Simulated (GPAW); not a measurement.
# MoI2O2 (model structure): what the settings do to the optical spectrum, part 2 of 2

Aim: to see which settings the spectrum of MoI2O2 (model structure) depends on. The structure is a model built here, which may or may not match a known phase. The cell given below was relaxed beforehand with the unnamed code.

GPAW 26.7.0; DFT, PBE, plane-wave PAW (GPAW data sets), scalar-relativistic, RPA, optical limit.

So far. Step 5 (Broadening, 0.3 eV): The strongest peak goes from 1.32 to 1.35 eV. Step 6 (Carrier damping, 0.4 eV): The strongest peak stays at 1.32 eV.

## 7. Fewer bands (continued)

The runs together. Table of absorbance of the free sheet by photon energy; read off at these points:

```tsv
photon energy (eV)	base run (%)	fewer bands (%)
0.50	1.32	1.32
1.00	5.35	5.34
1.31	14.9	15.0
1.50	11.3	11.4
2.00	5.43	5.46
2.50	3.57	3.53
3.00	3.33	3.26
3.50	3.36	3.27
4.00	3.73	3.60
4.50	4.30	4.14
5.00	3.44	3.27
5.50	4.29	-
6.00	4.68	-
6.50	4.21	-
7.00	5.35	-
7.50	7.01	-
8.00	9.39	-
8.50	10.8	-
9.00	11.2	-
9.15	11.6	-
```

The strongest peak stays at 1.32 eV.

## 8. Coarser mesh, 6×6×1

A change of the response mesh tests the sum over the zone.

This step: DFT, PBE, plane-wave PAW (GPAW data sets), scalar-relativistic, bands at fixed density (GPAW 26.7.0).

Input file nscf.py:

```python
from ase.dft.bandgap import bandgap
from gpaw import GPAW, FermiDirac

calc = GPAW('gs.gpw').fixed_density(kpts={'size': (6, 6, 1), 'gamma': True}, nbands=55, convergence={'bands': 49},
                                    occupations=FermiDirac(0.05), txt='nscf.txt')
print('gap (eV)', bandgap(calc, output=None)[0])
print('direct gap (eV)', bandgap(calc, direct=True, output=None)[0])
calc.write('full.gpw', mode='all')
```

On the command line:

```console
$ OMP_NUM_THREADS=1 python nscf.py
```

Numbers of over 12 decimals in the logs are rounded to 6 here.

Output:

```text
Diagonalizing LCAO Hamiltonian
Converting LCAO to pw mode
convergence criteria:
- Maximum integral of absolute [eigenst]ate change: 4e-08 eV^2 / valence electron
maximum number of iterations: 150

SCF iterations
|iter     |      energy | eigst |  dens |
|iter:   1||             | +3.07 |       |
|iter:   2||             | +1.73 |       |
|iter:   3||             | +0.88 |       |
[...]
|iter:  13||             | -6.75 |       |
|iter:  14||             | -7.25 |       |
|iter:  15||             | -7.72c|       |
SCF steps: 15
  __  _  _
 | _ |_)|_||  |
 |__||  | ||/\| - 26.7.0

Versions:
  Python: 3.12.14
  ASE:    3.29.0
  Numpy:  2.5.5
  Scipy:  1.18.1
  Libxc:  7.0.0

Input parameters:
  mode=PW(ecut=450.000000),
  convergence={'bands': 49},
  gpts=array([ 20,  20, 105]),
  kpts=MonkhorstPack(size=(6, 6, 1), gamma=True),
  maxiter=150,
  nbands=55,
  occupations=Occupations(name='fermi-dirac', width=0.05, fixmagmom=False),
  parallel={},
  xc=XC(name='PBE')

--- standard output ---
gap (eV) 0.0
direct gap (eV) 0.0
```

## 9. Dielectric function on the coarser mesh, 6×6×1

This step: DFT, PBE, plane-wave PAW (GPAW data sets), scalar-relativistic, RPA, optical limit (GPAW 26.7.0).

Input file df.py:

```python
from gpaw.response.df import DielectricFunction

df = DielectricFunction('full.gpw', frequencies={'type': 'nonlinear', 'domega0': 0.03, 'omega2': 8},
                        ecut=80,
                        eta=0.2,
                        nbands=49,
                        truncation='2D',
                        rate=0.05,
                        txt='df.txt')
for direction in ['x']:
    df.get_polarizability(xc='RPA', direction=direction, filename=f'df_{direction}.csv')
```

On the command line:

```console
$ OMP_NUM_THREADS=1 python df.py
```

Output:

```text
Using integrator: PointIntegrator
NonLinearFrequencyDescriptor(from 0.000 to 77.986 eV, 517 points)
Nonperiodic BCs:  [False False  True]
Using integrator: PointIntegrator
NonLinearFrequencyDescriptor(from 0.000 to 77.986 eV, 517 points)
Nonperiodic BCs:  [False False  True]
Using integrator: PointIntegrator

Calculating chi0 body with:
    Ground state adapter containing:
    Number of spins: 1
    Number of kpoints: 36
    Number of irreducible kpoints: 16
    Number of completely occupied states: 19
    Number of partially occupied states: 23

[...]
Integral kind: spectral function wings

Calculating drude chi0 with:
    Number of frequency points:517
    Plasma frequency decay rate: 0.05 eV

    Ground state adapter containing:
    Number of spins: 1
    Number of kpoints: 36
    Number of irreducible kpoints: 16
    Number of completely occupied states: 19
    Number of partially occupied states: 23

Symmetries of q_c:
    Direct symmetries (Uq -> q): 8
    Indirect symmetries (TUq -> q): 0
In total 8 allowed symmetries.

16 groups of equivalent kpoints. 55.555556% reduction.

Integral kind: intraband
Plasma frequency:
[[1.99+0.j 0.  +0.j 0.  +0.j]
 [0.  +0.j 1.99-0.j 0.  +0.j]
 [0.  +0.j 0.  +0.j 0.  +0.j]]
```

The sum runs over mesh points 0.28 Å⁻¹ apart with no interpolation, so peaks are partly noise of the mesh, and the Drude plasma energy, a sum over the Fermi surface, isn't converged.

The absorbance of the free sheet has structure finer than the step of the table below, so its rows give means over 0.25 eV, whole bins alone (the curve runs from 0.305 to 9.48 eV). Peaks (eV: height): base run 1.314: 15.0, 9.153: 11.6; dielectric function on the coarser mesh, 6×6×1 1.280: 24.0, 5.615: 6.01, 7.097: 9.29, 9.153: 11.4.

The runs together. Absorbance of the free sheet against photon energy; means over each step:

```tsv
photon energy (eV)	base run (%)	dielectric function on the coarser mesh, 6×6×1 (%)
0.50	1.38	3.12
0.75	1.94	3.91
1.00	5.72	11.1
1.25	13.4	22.4
1.50	11.5	15.0
1.75	8.29	7.10
2.00	5.53	4.64
2.25	3.91	3.94
2.50	3.56	3.42
2.75	3.16	3.09
3.00	3.27	4.19
3.25	3.04	4.57
3.50	3.31	3.31
3.75	3.32	3.14
4.00	3.69	3.64
4.25	3.97	4.51
4.50	4.24	4.51
4.75	3.74	4.59
5.00	3.45	4.79
5.25	3.67	4.26
5.50	4.29	5.49
5.75	4.85	5.23
6.00	4.67	3.93
6.25	4.14	3.52
6.50	4.19	3.30
6.75	4.38	4.56
7.00	5.38	7.97
7.25	6.60	8.24
7.50	7.03	5.96
7.75	7.87	6.51
8.00	9.36	8.06
8.25	10.4	8.65
8.50	10.8	9.65
8.75	11.0	10.1
9.00	11.3	10.4
9.25	11.5	10.9
```

## 10. Outcome

| Property | Result |
| --- | --- |
| strongest absorbance peak | 1.32 eV |
| peak absorbance | 15.0 % |

In the base run the highest peak of the absorbance, the carriers’ rise at the lowest energies apart, is 15.0 % of normally incident light, at 1.32 eV (E ∥ x, up to 9 eV). The carriers' damping of 0.05 eV is typed, not computed; it shapes the response at the lowest energies. The run has no spin polarisation; magnetic order or correlation, untested here, could change the spectrum. Spin-orbit coupling is left out although heavy atoms are present. The sum runs over mesh points, so small or evenly spaced maxima can still be ripples of the mesh. The curves end at 9 eV, about where the summed bands run out. GPAW gives the polarisability directly, with the Coulomb interaction cut off across the sheet. In this version of GPAW the matrix elements of the optical limit are incomplete, which can lower ε − 1 by up to a tenth where first-row anions or d states rule, and shift it by more in d metals. GPAW's carrier term has the form −ωp²/(ω + i·rate)², which damps like twice the rate and fails at low energy, so the curves leave the lowest energies out.

[Machine, clock and banner lines and Python warnings are left out of the logs.]

[Logs are printed without paths, hosts, clocks, repeated set-up lines and the standing remarks that a program may print on its own settings, such as how far it seeks lower states.]

[Hosts, paths, dates, database ids (printed as entryN), source tags and the programs' standing remarks are cut or masked in the printed files.]
